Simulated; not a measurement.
## ThTi2O6 (C2/m): the host for defect calculations

Aim: the runs on the perfect crystal ThTi2O6 (C2/m) that a defect calculation needs first.

Calculated with an electronic-structure code; plane-wave PAW DFPT, PBEsol; dielectric tensors, Born charges and zone-centre modes of the host; PAW set soft_1, in the first sound run; inputs show where later runs differ.

## (1) The starting structure

It takes space group C2/m (No. 12, monoclinic). Conventional cell: a = 9.853 Å, b = 3.809 Å, c = 7.014 Å, α = 90.00°, β = 119.75°, γ = 90.00°. Nearest to Th lie 8 O at 2.31 to 2.78 Å. Ti has 6 O at 1.85 to 2.10 Å nearest. Nearest to O lie 3 Ti at 1.97 to 2.10 Å and 1 Th at 2.78 Å. O has 1 Ti at 1.87 Å and 2 Th at 2.32 Å nearest. O has 2 Ti at 1.85 to 2.04 Å and 1 Th at 2.31 Å nearest. Farther neighbours and most contacts between anions are not listed.

## (2) Dielectric tensors of the host

The response to a uniform electric field gives the electronic dielectric tensor.

File eps/input.yaml:

```yaml
crystal:
  lattice:
    - [4.9266243559, -1.9044100456, -0.0184850511]
    - [4.9266243559, 1.9044100456, -0.0184850511]
    - [-3.457342978, 0.0, 6.1024480694]
  atoms:
    - { symbol: Th, position: [0.0, 0.0, 0.0] }
    - { symbol: Ti, position: [0.1768140735, 0.1768140735, 0.6066799075] }
    - { symbol: Ti, position: [0.8231859265, 0.8231859265, 0.3933200925] }
    - { symbol: O, position: [0.7240268121, 0.7240268121, 0.59781684] }
    - { symbol: O, position: [0.2759731879, 0.2759731879, 0.40218316] }
    - { symbol: O, position: [0.3451014027, 0.3451014027, 0.8939057841] }
    - { symbol: O, position: [0.9752489957, 0.9752489957, 0.3109762309] }
    - { symbol: O, position: [0.0247510043, 0.0247510043, 0.6890237691] }
    - { symbol: O, position: [0.6548985973, 0.6548985973, 0.1060942159] }
basis:
  ecutwfc: 420
hamiltonian:
  xc: pbesol
  pseudopotentials: { kind: paw, paw: { folder: soft_1 }, xc_functional: pbe }
kpoints:
  mp_grid: { grid: [7, 7, 4] }
scf:
  occupations: { method: fixed }
  max_iter: 100
phonons:
  method: dfpt
  dielectric: true
  rigid_motions: translations
```

Run with:

```sh
$ dft run input.yaml --threads 4 --pin off --max-ram 17899MiB --backend cpu --events-out ev --progress --plain --runs-dir out
```

Numbers of over 12 decimals in the logs are rounded to 6 here.

The program printed:

```text
[... repeated set-up lines and file paths are left out, and long positions are rounded to six places ...]
Engine: dft, aarch64-unknown-linux-gnu
Pseudopotentials: kind: paw
Pseudopotential: Th, paw, valence charge 12, recommended cutoff 420 eV (normal), soft_1/Th.paw
Pseudopotential: Ti, paw, valence charge 12, recommended cutoff 420 eV (normal), soft_1/Ti.paw
Pseudopotential: O, paw, valence charge 6, recommended cutoff 420 eV (normal), soft_1/O.paw
Functional definition: PBEsol
  exchange = pbesol_x
  correlation = pbesol_c
Crystal: 9 atoms, lattice volume = 114.267 Å³
Basis set: ecut = 420 eV, 2233 PW (Γ), exchange–correlation on 72×72×96 points (8 copies of the dense FFT grid, shifted against one another)
Bands: 45, of which v1, the nominal top of the filled ones, is band 36 counted from 1 (35 counted from 0)
Symmetry: 4 space group operations
k-points: 99 of 196 (irreducible under 1 space group operation, time reversal used)
Non-local potential: Th, projectors of the file, l = 0: 3, l = 1: 2, l = 2: 2, l = 3: 3
Non-local potential: Ti, projectors of the file, l = 0: 3, l = 1: 2, l = 2: 3, l = 3: 1
Non-local potential: O, projectors of the file, l = 0: 2, l = 1: 2, l = 2: 1
PAW form: soft (Blöchl's): semilocal exchange-correlation on the pseudo side does not see the compensation charge
PAW frozen core: Th, regenerated for the run's functional, and the local potential with it (the file was generated under x = pbe(κ = 0.804, μ = 0.219515), c = pbe(β = 0.066725))
PAW frozen core: Ti, regenerated for the run's functional, and the local potential with it (the file was generated under x = pbe(κ = 0.804, μ = 0.219515), c = pbe(β = 0.066725))
PAW frozen core: O, regenerated for the run's functional, and the local potential with it (the file was generated under x = pbe(κ = 0.804, μ = 0.219515), c = pbe(β = 0.066725))
PAW one-centre angular grid: Th, 590 points (default); XC on 64 Gauss nodes
PAW one-centre angular grid: Ti, 590 points (default); XC on 64 Gauss nodes
PAW one-centre angular grid: O, 110 points (default); XC on 64 Gauss nodes
Initial density: superposition of atomic densities (chi_scale 0.1, normalization cell, long waves kept (reshape's long-wave potential 0.02 eV rms))
Initial wavefunctions: pseudopotential atomic-orbital guess
Functional: x = pbesol(κ = 0.804, μ = 0.123457), c = pbesol(β = 0.046)
SCF iter   1: F=—  HF=-21390.580422 eV  |F-HF|=—  |Δ(HF+E_count)|=         —  Δρ=5.17e-2  dr2=3.98e0  ethr=3.10e-3  ⟨swp⟩=3.2  Hψ=13699  notcnv=0  defer=551
preconditioner: auto → Resta (q_TF=auto, 2.526 Å⁻¹)  ε∞=6.4  [insulator: Δε(μ)=3.424 eV  Ē_g=11.034 eV  n_scr=28 (ndim 8)  ℏωp=25.5 eV  f_vac=0.000  ε∞_Penn≈6.4]
SCF iter   2: F=—  HF=-21390.089711 eV  |F-HF|=—  |Δ(HF+E_count)|=   4.91e-1  Δρ=3.13e-2  dr2=1.34e0  ethr=3.10e-3  ⟨swp⟩=2.0  Hψ=7370  notcnv=0  defer=358
SCF iter   3: F=—  HF=-21389.939510 eV  |F-HF|=—  |Δ(HF+E_count)|=   1.50e-1  Δρ=2.41e-2  dr2=8.10e-1  ethr=1.87e-3  ⟨swp⟩=2.2  Hψ=6714  notcnv=0  defer=625
SCF iter   4: F=—  HF=-21389.796900 eV  |F-HF|=—  |Δ(HF+E_count)|=   1.43e-1  Δρ=5.69e-3  dr2=4.14e-2  ethr=1.12e-3  ⟨swp⟩=2.5  Hψ=6929  notcnv=0  defer=564
SCF iter   5: F=—  HF=-21389.811118 eV  |F-HF|=—  |Δ(HF+E_count)|=   1.42e-2  Δρ=3.27e-3  dr2=1.28e-2  ethr=5.75e-5  ⟨swp⟩=2.0  Hψ=7063  notcnv=0  defer=693
SCF iter   6: F=—  HF=-21389.812839 eV  |F-HF|=—  |Δ(HF+E_count)|=   1.72e-3  Δρ=1.21e-3  dr2=1.54e-3  ethr=1.78e-5  ⟨swp⟩=2.0  Hψ=6693  notcnv=0  defer=693
SCF iter   7: F=—  HF=-21389.813800 eV  |F-HF|=—  |Δ(HF+E_count)|=   9.61e-4  Δρ=3.87e-4  dr2=1.96e-4  ethr=2.14e-6  ⟨swp⟩=2.0  Hψ=6596  notcnv=0  defer=693
SCF iter   8: F=—  HF=-21389.813989 eV  |F-HF|=—  |Δ(HF+E_count)|=   1.88e-4  Δρ=1.08e-4  dr2=1.38e-5  ethr=2.73e-7  ⟨swp⟩=2.0  Hψ=6205  notcnv=0  defer=454
SCF iter   9: F=—  HF=-21389.814006 eV  |F-HF|=—  |Δ(HF+E_count)|=   1.76e-5  Δρ=4.89e-5  dr2=2.43e-6  ethr=1.91e-8  ⟨swp⟩=2.1  Hψ=6857  notcnv=0  defer=297
SCF iter  10: F=—  HF=-21389.814007 eV  |F-HF|=—  |Δ(HF+E_count)|=   5.69e-7  Δρ=4.14e-5  dr2=1.69e-6  ethr=3.38e-9  ⟨swp⟩=2.0  Hψ=6853  notcnv=0  defer=297
SCF iter  11: F=—  HF=-21389.814007 eV  |F-HF|=—  |Δ(HF+E_count)|=   6.13e-9  Δρ=1.61e-5  dr2=2.82e-7  ethr=2.35e-9  ⟨swp⟩=2.0  Hψ=5480  notcnv=0  defer=297
SCF iter  12: F=—  HF=-21389.814007 eV  |F-HF|=—  |Δ(HF+E_count)|=   4.81e-8  Δρ=5.93e-6  dr2=3.88e-8  ethr=3.92e-10  ⟨swp⟩=2.0  Hψ=5937  notcnv=0  defer=297
SCF iter  13: F=—  HF=-21389.814007 eV  |F-HF|=—  |Δ(HF+E_count)|=   3.99e-9  Δρ=1.16e-6  dr2=1.73e-9  ethr=5.39e-11  ⟨swp⟩=2.0  Hψ=6389  notcnv=0  defer=297
SCF iter  14: F=—  HF=-21389.814007 eV  |F-HF|=—  |Δ(HF+E_count)|=  7.28e-10  Δρ=4.98e-7  dr2=3.22e-10  ethr=2.40e-12  ⟨swp⟩=2.0  Hψ=6665  notcnv=0  defer=297
SCF iter  15: F=-21389.814007 eV  HF=-21389.814007 eV  |F-HF|=7.28e-12  |Δ(HF+E_count)|=  4.37e-11  Δρ=2.21e-7  dr2=5.07e-11  ethr=1.00e-12  ⟨swp⟩=18.8  Hψ=31236  notcnv=0
SCF 1 converged in 15 iterations: F = -21389.814007 eV  dr2 = 5.07e-11
  greatest PAW one-centre occupation: 0.998 electrons in one spin orbital (limit 2), on the Ti atom at site 2 (counted from 0), in its partial waves of l = 0
NSCF: frozen V_eff on 9 k-points
DFPT response loops at Γ: preconditioner auto → Resta (q_TF=auto, 2.526 Å⁻¹)  ε∞=4.4 (no band partly filled); β = 1.00, the filter's whole step (`scf.mixing.beta` (0.50) is not read by the response loops at its default; [...]
── the response to a field inside a basis, on 8×8×4 k-points: an SCF that follows is theirs, and a resumed run solves both again ──
Bands: 37, of which v1, the nominal top of the filled ones, is band 36 counted from 1 (35 counted from 0)
k-points: 72 of 256
Initial density: handed on by an earlier stage of this run
Initial wavefunctions: pseudopotential atomic-orbital guess (no wavefunctions were taken with the density)
Eigensolver: Dense (72 Hₖ)
SCF iter   1: F=—  HF=-21389.717420 eV  |F-HF|=—  |Δ(HF+E_count)|=         —  Δρ=4.23e-4  dr2=4.79e-5  ethr=1.00e-1
SCF iter   2: F=—  HF=-21389.717466 eV  |F-HF|=—  |Δ(HF+E_count)|=   4.52e-5  Δρ=2.23e-4  dr2=1.88e-5  ethr=6.66e-8
SCF iter   3: F=—  HF=-21389.717486 eV  |F-HF|=—  |Δ(HF+E_count)|=   2.09e-5  Δρ=1.19e-4  dr2=1.14e-5  ethr=2.60e-8
SCF iter   4: F=—  HF=-21389.717486 eV  |F-HF|=—  |Δ(HF+E_count)|=   6.94e-7  Δρ=1.47e-5  dr2=2.48e-7  ethr=1.59e-8
SCF iter   5: F=-21389.717486 eV  HF=-21389.717486 eV  |F-HF|=1.57e-8  |Δ(HF+E_count)|=   9.80e-8  Δρ=6.30e-6  dr2=5.14e-8  ethr=3.45e-10
SCF 1 converged in 5 iterations: F = -21389.717486 eV  dr2 = 5.14e-8
DFPT response loops at Γ: preconditioner auto → Resta (q_TF=auto, 2.526 Å⁻¹)  ε∞=4.5 (no band partly filled); β = 1.00, the filter's whole step (`scf.mixing.beta` (0.50) is not read by the response loops at its default; [...]
SCF converged after 15 iterations
Free energy (F): -21389.814007 eV
Harris-Foulkes:  -21389.814007 eV  (|F-HF|=7.28e-12)
Internal energy: -21389.814007 eV  (E = F + TS)
E sigma→0 (E₀):  -21389.814007 eV
Fermi energy:    8.453710 eV
--- Per-component energies (eV) ---
  E_band       = -431.804005
  E_kinetic    = 1794.229860
  E_local      = -5004.887146  (includes V_loc(G=0)·N_el)
  E_nonlocal   = 584.106016
  E_hartree    = 1929.978476
  E_xc         = -1251.604036
  E_vxc        = -1017.449128  (∫ρ·V_xc dr)
  E_paw        = -14644.310095  (= ΣΔE_a)
  E_vpaw       = -647.764962  (= ΣTr[D̂ρ^β])
  E_aug_tail   = 0.004485  (compensation charges beyond the density's cutoff)
  E_ewald      = -4797.959170
  E_core_change = 0.627603  (= ΣΔE_core)
  E_smearing   = -0.000000  (= −TS)
  E_closure    = 0.000000  (closes the sum)
  Σ components = -21389.814007   (vs F -21389.814007, Δ=0.00e0)
--- Band table (eV; the first three rows and the last of 99) ---
  k-point 0: bands = ["-47.3489", "-47.3141", "-27.8870", "-23.9193", [... 37 left out ...] "12.8725", "13.7766", "14.0090", "14.0217"]
  k-point 1: bands = ["-47.3489", "-47.3141", "-27.8875", "-23.9195", [... 37 left out ...] "12.8683", "13.8312", "13.8873", "14.2159"]
  [... further k-points left out ...]
--- Phonons (Γ-DFPT): 15 representative perturbations + reference, on 99 of 196 k-points (Σ response iterations 58) ---
  k mesh reduced under 1 symmetry operation, with k and −k counted as one. Each operation leaves every solved perturbation unchanged. A smaller set is not considered because the run solves the response to a homogeneous field
  ASR residual: 1.607e-4 → 0.000e0 eV/Å²; symmetrization residual: 1.342e-5 eV/Å²
  ASR residual per site (eV/Å²): 3.18e-5 2.44e-5 2.44e-5 1.61e-4 1.61e-4 1.39e-4 8.83e-5 8.83e-5 1.39e-4
  Γ frequencies (cm⁻¹): 0.00 0.00 0.00 106.92 114.77 114.89 163.70 181.04 189.58 231.21 252.03 262.20 318.45 327.09 328.57 369.12 388.53 403.07 453.82 463.80 478.86 484.80 515.60 589.23 601.67 657.33 751.41
  ε∞ (high-frequency dielectric tensor):
        5.549095    -0.000000     0.290694
       -0.000000     5.681097    -0.000000
        0.290694    -0.000000     5.386323
  ε⁰ (static dielectric tensor: ions relaxed, cell fixed):
       24.546469     0.000000     6.166174
        0.000000    40.349006     0.000000
        6.166174     0.000000    27.765714
  ε⁰ − ε∞ (ionic part):
       18.997374     0.000000     5.875481
        0.000000    34.667908     0.000000
        5.875481     0.000000    22.379391
  softest optical mode at Γ: 106.92 cm⁻¹; the repairs (sum rule, projections) moved no ω² at Γ by more than (3.01 cm⁻¹)²
  Born effective charges Z* (e; rows j = field, columns β = displacement):
    site 0:
         5.02886    0.00000   -0.78928
        -0.00000    6.00164   -0.00000
         0.27809   -0.00000    6.47047
    site 1:
         5.85229   -0.00000    0.98865
        -0.00000    5.80637   -0.00000
         0.33633   -0.00000    4.88502
    site 2:
         5.85229   -0.00000    0.98865
        -0.00000    5.80637   -0.00000
         0.33633   -0.00000    4.88502
    site 3:
        -2.04802    0.00000    0.20563
         0.00000   -4.74050    0.00000
         0.42275    0.00000   -1.69284
    site 4:
        -2.04802    0.00000    0.20563
         0.00000   -4.74050    0.00000
         0.42275    0.00000   -1.69284
    site 5:
        -2.06579    0.00000   -1.40947
         0.00000   -3.11868    0.00000
        -1.42253    0.00000   -3.23280
    site 6:
        -4.25291   -0.00000    0.60983
        -0.00000   -0.94801    0.00000
         0.52440    0.00000   -3.19461
    site 7:
        -4.25291   -0.00000    0.60983
        -0.00000   -0.94801    0.00000
         0.52440    0.00000   -3.19461
    site 8:
        -2.06579    0.00000   -1.40947
         0.00000   -3.11868    0.00000
        -1.42253    0.00000   -3.23280
  Z* charge neutrality: 1.377e-2 e pre-enforcement
  solved inside a basis spanned on kpoints, on 8×8×4 k-points, its susceptibility summed on 10×10×6: ε∞ is read to err by 2.3e-2, Z* by 2.5e-2 e (field_mesh: kpoints solves on kpoints); Z* is corrected for what the basis lacks
  optical modes at Γ without the LO–TO term, one row a degenerate level:
      ω (cm⁻¹)  modes    IR ((D/Å)²/amu)
        106.92      1             0.0000
        114.77      1             3.7511
        114.89      1             7.1779
        163.70      1             0.0000
[...]
optical modes at Γ + LO–TO along q̂ = [1.0000, 0.0000, 0.0000]:
      ω (cm⁻¹)  modes    IR ((D/Å)²/amu)
[...]
optical modes at Γ + LO–TO along q̂ = [0.0000, 1.0000, 0.0000]:
      ω (cm⁻¹)  modes    IR ((D/Å)²/amu)
[...]
optical modes at Γ + LO–TO along q̂ = [0.0000, 0.0000, 1.0000]:
      ω (cm⁻¹)  modes    IR ((D/Å)²/amu)
[...]
373.27      1             4.7637
        388.53      1             0.0000
        403.07      1             0.0000
        463.80      1             0.0000
        478.86      1             3.3986
        484.80      1             0.0000
        515.60      1            49.4045
        589.23      1             0.0000
        601.67      1             0.0000
        612.83      1            26.0158
        751.41      1             0.0000
        763.44      1            84.8673
```

The job ended after 5.8 min (4 threads of Arm Neoverse V2, shared host; peak memory 2.5 GiB; 22 min of CPU time).

Electronic dielectric tensor:

```
5.55 0.00 0.29
0.00 5.68 0.00
0.29 0.00 5.39
```

Static dielectric tensor:

```
24.55  0.00  6.17
 0.00 40.35  0.00
 6.17  0.00 27.77
```

The principal values of the electronic dielectric tensor are 5.17, 5.68 and 5.77. The principal values of the static dielectric tensor are 19.78, 32.53 and 40.35.

[end of part 1 of 4]

[Logs are printed without paths, hosts, clocks, repeated set-up lines and the standing remarks that a program may print on its own settings, such as how far it seeks lower states.]

[Hosts, paths, dates, database ids (printed as entryN), source tags and the programs' standing remarks are cut or masked in the printed files.]

[Runs of the host that timed out are not shown.]

[For some hosts the program warned that the k-mesh of the response run may be too coarse for force constants and the static dielectric constant; such warnings are not always shown.]
